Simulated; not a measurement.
# The vacancy V_Cs in CsHgF3 (Pm-3m) at charge +1, part 3 of 3

Aim: the structure, spin and electronic states of V_Cs in CsHgF3 (Pm-3m) with charge +1. The model is a cell of 40 host atoms with 1 Cs taken out.

Plane-wave PAW DFT, PBEsol and LDA; relaxation and single points of a defect supercell at fixed charge in a uniform background.

So far. Step 2 (Relaxation, PBEsol): After 60 cycles the residual stands at 1.9, against 2.3 at cycle 31 and a least value of 0.54. The cap of 60 cycles in the input ended the loop.

## 4. Levels and charges at this geometry

Level of this step: plane-wave PAW DFT, PBEsol; single point of a charged defect supercell on the structure relaxed with PBEsol.

Defect states can disperse in a cell of this size, so the energy is taken again at a 2×2×2 shifted mesh, on the relaxed structure. This run also reports how far each state near the gap is spread.

The sampling is now a 2×2×2 shifted mesh.

qp1.point/input.yaml reads:

```yaml
crystal:
  checkpoint: "../qp1.relax_smeared.run"
  host: checkpoint
total_charge: 1
basis:
  ecutwfc: 420
  xc_grid: 2
hamiltonian:
  xc: pbesol
kpoints:
  mp_grid: { grid: [2, 2, 2], shift: [0.5, 0.5, 0.5] }
scf:
  occupations: { method: fermi_dirac, width: 0.01 }
  max_iter: 60
output:
  forces: true
  eigenvalues: true
  charged_corrections:
    epsilon: 3.33
    static_epsilon: 15.26
    defect_position: [0.5, 0.5, 0.5]
  eigenstates: { localisation: true }
  populations: true
  band_densities: [{ bands: [v1, v1] }, { bands: [c1, c1] }]
  write_density: true
  write_potential: true
  volumetric_format: npy
checkpoint:
  read: "../qp1.relax_smeared.run"
  write: "../qp1.point.run"
  compress: false
  write_wavefunctions: false
  write_every: 100000
```

Command:

```sh
$ dft run input.yaml --threads 4 --pin off --max-ram 6594MiB --backend cpu --events-out ev --progress --plain --runs-dir out
```

Numbers of over 12 decimals in the logs are rounded to 6 here.

Log:

```text
[...]
crystal.checkpoint: the structure is that of <dir>, a `relax` run, at its step 9: its result, under pbesol at a charge of 1 e; 39 atoms read, 0 with a starting moment; crystal.structure_sha256 for this input is
[...]
Crystal: 39 atoms, lattice volume = 764.283 Å³
Basis set: ecut = 420 eV, 14939 PW (Γ), exchange–correlation on 128×128×128 points (8 copies of the dense FFT grid, shifted against one another)
Bands: 234, of which v1, the nominal top of the filled ones, is band 195 counted from 1 (194 counted from 0)
Symmetry: 1 space group operations
[...]
k-points: 4 of 8 (time reversal used)
[...]
Stability of the state it starts from, as read at its close in the unpolarized treatment: not read negative (Ritz values of 1 − χ₀K, real part plus size of imaginary part, from 0.93 to 1.1, by its mixing steps under no symmetry)
[...]
iter 1 solved again at ethr=1.22e-5 eV; its pass at ethr=3.10e-3 eV (dr2=4.74e-2 eV) is discarded
[...]
SCF iter  11: F=-167667.341727 eV  HF=-167667.341727 eV  |F-HF|=6.05e-8  |Δ(HF+E_count)|=   2.14e-8  Δρ=3.21e-6  dr2=8.37e-8  ethr=2.56e-11  ⟨swp⟩=11.0  Hψ=6295  notcnv=0
SCF 1 converged in 11 iterations: F = -167667.341727 eV  dr2 = 8.37e-8
[...]
WARN: The input density's exchange-correlation potential varies sharply where the density is thin. Do not read a vacuum level from v_tot or v_xc, or from such a field of the output density. [...]
SCF converged after 11 iterations
Free energy (F): -167667.341727 eV
[...]
Internal energy: -167667.334477 eV  (E = F + TS)
E sigma→0 (E₀):  -167667.338102 eV
Entropy (-TS):   -0.007249 eV (-0.186 meV/atom)
Fermi energy:    4.561234 eV
[...]
--- Forces (eV/Å), atoms counted from 1 ---
  atom   1  Cs    -0.00031053     0.00033637     0.00018804
  atom   2  Hg     0.04614983     0.04390386     0.04957016
  [... 6 atoms left out ...]
  atom   9  F     -0.03181518    -0.03166485     0.03147810
  [... 5 atoms left out ...]
  atom  15  F     -0.03476100     0.00255247    -0.03492106
  [... 3 atoms left out ...]
  atom  19  F     -0.03137700     0.03145163    -0.03399149
  [... 3 atoms left out ...]
  atom  23  F     -0.01938152    -0.03254739    -0.03283931
  [... 4 atoms left out ...]
  atom  28  F      0.02476935    -0.03186906     0.03286728
  atom  29  F      0.03202654    -0.03142757    -0.03288525
  [... 3 atoms left out ...]
  atom  33  F      0.02122965     0.03208764    -0.03270511
  [... 1 atom left out ...]
  atom  35  F      0.03464722    -0.00155144    -0.03474584
  [... 1 atom left out ...]
  atom  37  F     -0.02286299     0.03223454     0.03257103
  atom  38  F      0.03211288     0.03178897     0.03075734
  [... 1 atom left out ...]
  max |Σ_I F_I| component: 3.41e-5 eV/Å
--- Charged-cell corrections in eV (Makov–Payne, q = +1.000 e, ε = 3.330 of the electrons, 15.260 with the ions) ---
[...]
E_corr1          = +0.670962  (monopole, q²α_M/2εL)
  F Makov-Payne    = n/a  (the rows are of the electrons' constant alone; dft place-levels tells what screens the charge)
[...]
--- Band table (eV) ---
[...]
[... further k-points left out ...]
--- Löwdin populations: 39 sites ---
  site symbol       q [e]
     0     Cs      8.1780
     1     Hg     18.4834
  [... 6 atoms left out ...]
     8      F      7.6196
  [... 5 atoms left out ...]
    14      F      7.6565
  [... 3 atoms left out ...]
    18      F      7.6198
  [... 3 atoms left out ...]
    22      F      7.6187
  [... 4 atoms left out ...]
    27      F      7.6189
    28      F      7.6198
  [... 3 atoms left out ...]
    32      F      7.6187
  [... 1 atom left out ...]
    34      F      7.6565
  [... 1 atom left out ...]
    36      F      7.6188
    37      F      7.6196
  [... 1 atom left out ...]
  spilling = 0.004343 (of n_electrons = 390.000000)
--- Band densities, each state counted as filled ---
  window                                       electrons  max residual (eV)  cut levels
  bands: [v1, v1]                               2.000000             2.0e-9           0
  bands: [c1, c1]                               2.000000             8.8e-8           0
```

Run time: 53 s. Hardware: 4 threads of Arm Neoverse V2, shared host; peak memory 3.3 GiB; 3.5 min of CPU time.

Under PBEsol at a 2×2×2 shifted mesh the largest force component on this structure is 0.05 eV/Å.

From eigenstates.tsv, first k-point; energies on the run's zero. The participation number counts the atoms that a state is spread over, of 39; bands count from 0.

```csv
spin,band,energy (eV),occupation,participation,largest share on,share
both,189,3.278,2.00,19.4,F15,0.10
both,190,3.313,2.00,16.5,F20,0.14
both,191,3.995,2.00,25.7,Hg27,0.06
both,192,4.478,2.00,21.2,F10,0.08
both,193,4.516,1.98,21.5,Hg22,0.09
both,194,4.526,1.94,23.3,Hg2,0.07
both,195,4.593,0.08,27.2,Hg17,0.06
both,196,6.715,0.00,26.4,Hg36,0.06
both,197,7.974,0.00,19.6,Hg12,0.12
both,198,7.992,0.00,17.1,Hg22,0.11
both,199,8.031,0.00,15.8,Hg36,0.15
```

Under PBEsol at the first k-point of a 2×2×2 shifted mesh, the highest filled state is spread over 23 of 39 atoms, and the lowest empty one, 0.07 eV above it, is spread over 27 of 39 atoms.

Valence electrons by atom (Löwdin), nearest atoms first, with the excess over far atoms of the same element, which can also hold differences between inequivalent host sites (the log counts sites from 0):

```csv
atom,distance from the centre (Å),electrons,excess
F33,3.32,7.619,-0.016
F23,3.33,7.619,-0.016
F19,3.33,7.620,-0.015
F38,3.34,7.620,-0.015
F9,3.34,7.620,-0.015
F37,3.34,7.619,-0.016
F29,3.34,7.620,-0.015
F28,3.35,7.619,-0.016
```

Smooth density of the highest filled band in the ac plane at fractional y = 0.500, through the centre, with atoms of Cs and F within 0.45 Å of it.

Ten steps, logarithmic in the rise over the least value, from '0' (-0.03 × 1e-2 Å⁻³) to '9' (8.16 × 1e-2 Å⁻³), each cell a mean:
```
00000000000000000000000000
00000000000000000000000000
00000000000000000000000000
00000111000000000001110000
00001363100000000025620000
00012696210000000038910000
00001253100000000024420000
00000111000000000011100000
00000000000000000000000000
00000000000000000000000000
00000000000000000000000000
00000000000000000000000000
00000000000000000000000000
00000000000000000000000000
00000000000000000000000000
00000000000000000000000000
00000222100000000013210000
00011595200000000037810000
00012595200000000027810000
00001111000000000011110000
00000000000000000000000000
00000000000000000000000000
00000000000000000000000000
00000000000000000000000000
```
Columns run along a (9.1 Å), rows up along c (9.1 Å). Atoms in or near the plane, at fractional coordinates: Cs at (0.00, 0.00), F at (0.24, 0.24), Cs at (0.00, 0.50), F at (0.24, 0.76), Cs at (0.50, 0.00), F at (0.76, 0.24), F at (0.76, 0.76).

Smooth density of the lowest empty band in the ac plane at fractional y = 0.500, through the centre, with atoms of Cs and F within 0.45 Å of it.

Ten steps, logarithmic in the rise over the least value, from '_' (-0.05 × 1e-2 Å⁻³) to '@' (4.16 × 1e-2 Å⁻³), each cell a mean:
```
............__........................__............
....................................................
....................................................
..........::::::......................::::::........
........::==**==::..................--++**--........
__......::**@@**--......____........--%%@@--......__
........::--++==::..................--++++::........
..........::::::......................::::..........
....................................................
....................................................
....................................................
............__........................____..........
............__......................................
....................................................
....................................................
....................................................
..........------::..................::----::........
____....::++@@**::........__........--##%%--......__
........::++%%++::..................--##%%--........
..........::::::....................::----::........
....................................................
....................................................
....................................................
............____......................____..........
```
Columns run along a (9.1 Å), rows up along c (9.1 Å). Atoms in or near the plane, at fractional coordinates: Cs at (0.00, 0.00), F at (0.24, 0.24), Cs at (0.00, 0.50), F at (0.24, 0.76), Cs at (0.50, 0.00), F at (0.76, 0.24), F at (0.76, 0.76).

Valence density in the ac plane at fractional y = 0.500, through the centre, with atoms of Cs and F within 0.45 Å of it. It is the smooth field of the valence electrons, not physical close to the nuclei.

Ten steps, logarithmic in the rise over the least value, from '0' (0 e/Å³) to '9' (12 e/Å³), each cell a mean:
```
34431000024443443100002444
54421000013445442100001344
33211111111233321011111123
11112454210111110134532111
00014787410000000258863100
00025898510000000369973100
00014787410000000257863100
11012343200000000124431001
32111111000000000001110122
44320000000000000000001234
44431000000000000000002344
14431000000000000000002443
34431000000000000000002444
54421000000000000000001344
33210000000000000000001123
11111232100000000012221111
00013665310000000146652100
00025898410000000269973100
00025898410000000269973100
11013565310011000246652101
32111232111223211112221122
44321000012344432000001234
44431000023444443100002344
14431000024431443100002443
```
Columns run along a (9.1 Å), rows up along c (9.1 Å). Atoms in or near the plane, at fractional coordinates: Cs at (0.00, 0.00), F at (0.24, 0.24), Cs at (0.00, 0.50), F at (0.24, 0.76), Cs at (0.50, 0.00), F at (0.76, 0.24), F at (0.76, 0.76).

## 5. Single point on the relaxed structure, LDA

LDA on the same structure is run to see how far the result rests on the functional, though not on the errors that semilocal functionals share; the sampling changes too, to the zone centre alone, so differences hold both changes. This run also reports how far each state near the gap is spread.

The sampling is now the zone centre alone.

qp1.lda/input.yaml, as its differences from qp1.point/input.yaml of step 4:

```diff
@@ -8,5 +8,5 @@
 hamiltonian:
-  xc: pbesol
+  xc: lda
 kpoints:
-  mp_grid: { grid: [2, 2, 2], shift: [0.5, 0.5, 0.5] }
+  mp_grid: { grid: [1, 1, 1] }
 scf:
@@ -28,4 +28,3 @@
 checkpoint:
-  read: "../qp1.relax_smeared.run"
-  write: "../qp1.point.run"
+  write: "../qp1.lda.run"
   compress: false
```

Log:

```text
[...]
Crystal: 39 atoms, lattice volume = 764.283 Å³
Basis set: ecut = 420 eV, 14939 PW (Γ), exchange–correlation on 128×128×128 points (8 copies of the dense FFT grid, shifted against one another)
Bands: 234, of which v1, the nominal top of the filled ones, is band 195 counted from 1 (194 counted from 0)
Symmetry: 1 space group operations
[...]
k-points: 1
[...]
SCF iter   1: F=—  HF=-165777.136017 eV  |F-HF|=—  |Δ(HF+E_count)|=         —  Δρ=1.90e-2  dr2=1.72e0  ethr=1.77e-3  ⟨swp⟩=6.0  Hψ=864  notcnv=0  defer=13
[...]
SCF iter  28: F=-165776.673374 eV  HF=-165776.673374 eV  |F-HF|=2.33e-8  |Δ(HF+E_count)|=   3.11e-9  Δρ=1.78e-6  dr2=2.57e-8  ethr=2.56e-11  ⟨swp⟩=6.0  Hψ=1249  notcnv=0
SCF 1 converged in 28 iterations: F = -165776.673374 eV  dr2 = 2.57e-8
[...]
SCF converged after 28 iterations
Free energy (F): -165776.673374 eV
[...]
max |Σ_I F_I| component: 2.71e-5 eV/Å
[...]
E_corr1          = +0.670962  (monopole, q²α_M/2εL)
[...]
--- Band table (eV) ---
[...]
--- Löwdin populations: 39 sites ---
  site symbol       q [e]
     0     Cs      8.1814
     1     Hg     18.5170
  [... 6 atoms left out ...]
     8      F      7.6074
  [... 5 atoms left out ...]
    14      F      7.6481
  [... 3 atoms left out ...]
    18      F      7.6076
  [... 3 atoms left out ...]
    22      F      7.6059
  [... 4 atoms left out ...]
    27      F      7.6062
    28      F      7.6076
  [... 3 atoms left out ...]
    32      F      7.6060
  [... 1 atom left out ...]
    34      F      7.6481
  [... 1 atom left out ...]
    36      F      7.6061
    37      F      7.6074
  [... 1 atom left out ...]
  spilling = 0.004346 (of n_electrons = 390.000000)
--- Band densities, each state counted as filled ---
  window                                       electrons  max residual (eV)  cut levels
  bands: [v1, v1]                               2.000000             1.9e-9           0
  bands: [c1, c1]                               2.000000             2.0e-9           0
[key lines of the parts left out:]
Fermi energy:    4.507459 eV
```

Elapsed: 12 s, on 4 threads; peak memory 0.82 GiB.

Under LDA at the zone centre alone the largest force component on this structure is 0.13 eV/Å, so it isn't at rest in these settings.

Electrostatic potential energy in the ac plane at fractional y = 0.500, through the centre, with atoms of Cs and F within 0.45 Å of it. With pseudopotentials it is smooth inside the atoms' cores, unlike the true potential.

Ten even steps from '0' (-30 eV) to '9' (12 eV), each cell a mean:
```
33368999985233336899998523
23579999986422357999998742
56789999998765678999999876
88999868999888899997799998
99998102899999999950049999
99996000799999999930019999
99998213899999999962159999
89999989999999999998899999
77899999999999999999999887
34689999999999999999998753
32378999999999999999998533
43368999999999999999997423
33368999999999999999998523
23579999999999999999998642
56789999999999999999999876
88999999999999999999999988
99999535999999999984379999
99997000799999999940029999
99997000799999999940029999
89999535999998999984479999
77899999998877789999999987
34689999987533468999999753
32378999985333237899998533
43368999974234336899998423
```
Columns run along a (9.1 Å; values clipped at the 3rd and 97th percentile), rows up along c (9.1 Å). Atoms in or near the plane, at fractional coordinates: Cs at (0.00, 0.00), F at (0.24, 0.24), Cs at (0.00, 0.50), F at (0.24, 0.76), Cs at (0.50, 0.00), F at (0.76, 0.24), F at (0.76, 0.76).

From the caveats of place-levels on the PBEsol run of this state at a 2×2×2 shifted mesh, each cut to its opening words:

- charge +1: how wide its charge is, is not read beside other atoms or cores, and a band state would take no correction

## 6. What came out

* charge: +1
* total moment: none, the run has no spin polarisation
* energy over the lowest state of this charge, uncorrected: 0.03 eV
* energy gained in the first finished relaxation of this state as set up: 1.30 eV, from the randomly displaced start
* largest displacement from the ideal sites (PBEsol): 0.21 Å
* atoms nearest to the centre (PBEsol): F 3.32, F 3.33, F 3.33, F 3.34, F 3.34, F 3.34, F 3.34, F 3.35, F 3.38, F 3.39 Å
* highest filled state at the first k-point (PBEsol, 2×2×2 shifted mesh): spread over 23 of 39 atoms
* lowest empty state at the first k-point (PBEsol, 2×2×2 shifted mesh): 0.07 eV above it, spread over 27 of 39 atoms
* states at the filling edge (LDA, zone centre alone): filled in part

**Reading.** At charge +1 the cell relaxes by 1.30 eV from its start (a figure that depends in part on that start) in its first finished relaxation; after the last one (PBEsol) atoms stand up to 0.21 Å from the ideal sites; at the first k-point (PBEsol, 2×2×2 shifted mesh) the highest filled state is spread over 23 of 39 atoms and the lowest empty one lies 0.07 eV above it. place-levels (PBEsol) holds charge +1 at 2 μB (lowest) and 0 μB (0.04 eV over the lowest), and puts (+1/0) at 0.00 eV (with band filling) above the valence top, with a gap of 0.53 eV. Another run of this charge, with another spin or start, lies 0.03 eV lower under PBEsol at a 2×2×2 shifted mesh, a margin that sampling or further relaxation can turn. The energy fell by 1.297 eV from the randomly displaced start; against the sites as typed, F3 ends farthest off, by 0.21 Å, once the mean shift is taken out. Under LDA at the zone centre alone, some levels at the filling edge are filled in part, under a smearing of 0.01 eV. Fixed occupations did not converge here, and a width of 0.01 eV did. What this leaves open (PBEsol results): PBEsol makes the gap too small and tends to spread out bound carriers; spin–orbit coupling, which can matter with heavy atoms, is left out.

[Logs are printed without paths, hosts, clocks, repeated set-up lines and the standing remarks that a program may print on its own settings, such as how far it seeks lower states.]

[Hosts, paths, dates, database ids (printed as entryN), source tags and the programs' standing remarks are cut or masked in the printed files.]

[A defect's name tells the site on which it was built; relaxed atoms can leave that site.]

[For some hosts the program warned that the k-mesh of the response run may be too coarse for force constants and the static dielectric constant; such warnings are not shown here.]
